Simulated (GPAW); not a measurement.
# Calculated records

```cif
data_zrse2
_symmetry_space_group_name_H-M 'P-3m1'
_symmetry_Int_Tables_number 164
_cell_length_a 3.7980
_cell_length_b 3.7980
_cell_length_c 6.1920
_cell_angle_alpha 90.000
_cell_angle_beta 90.000
_cell_angle_gamma 120.000
_cell_volume 77.35
loop_
_atom_site_label
_atom_site_type_symbol
_atom_site_symmetry_multiplicity
_atom_site_Wyckoff_symbol
_atom_site_fract_x
_atom_site_fract_y
_atom_site_fract_z
_atom_site_occupancy
Zr1 Zr 1 a 0.00000 0.00000 0.00000 1
Se1 Se 2 d 0.33333 0.66667 0.25000 1
_calc_subject 'A GW chain in GPAW: ZrSe2 (P-3m1)'
_calc_method 'DFT, LDA, plane waves, PAW (and 1 further level or step)'
_calc_program 'GPAW 26.7.0'
_calc_settings_of_one_run 'cutoff 450 eV, GPAW PAW setups 1.2.1 data release, 6×6×4 k-mesh, nbands 185'
_calc_cost '4 runs, 4.3 min in all on 4 MPI ranks of Arm Neoverse V1, shared host (the runs of this entry)'
_calc_notes 'The database entry behind the starting cell differs from later determinations by our own check (c about 0.8 % long). The cell and positions come from the Crystallography Open Database and are kept as given unless a step says otherwise. Limits: no spin-orbit coupling. Bands and cutoff are finite, so the gap is not at the basis limit. The miss can reach some tenths of an eV and take either sign; the mesh is an error of its own. The 6×6×4 mesh is coarse for this cell, which bears on the long-range parts of exchange and screening.'
_calc_lda_gap '0.28 eV, indirect'
_calc_g0w0_gap_on_the_mesh '1.13 eV'
_calc_gw_settings '6×6×4 mesh, 175 bands, screening to 100 eV, Godby-Needs plasmon pole'
_calc_known_limits 'not at the basis limit; no spin-orbit coupling; coarse k mesh'
```

[Paths, hosts, dates, memory and timing lines, banners, echoed tables and standing remarks are left out of the program output.]

[Logs are printed without paths, hosts, clocks, repeated set-up lines and the standing remarks that a program may print on its own settings, such as how far it seeks lower states.]

[Runs of the session that timed out or met a known fault of the program may be left out.]

[Hosts, paths, dates, database ids (printed as entryN), source tags and the programs' standing remarks are cut or masked in the printed files.]
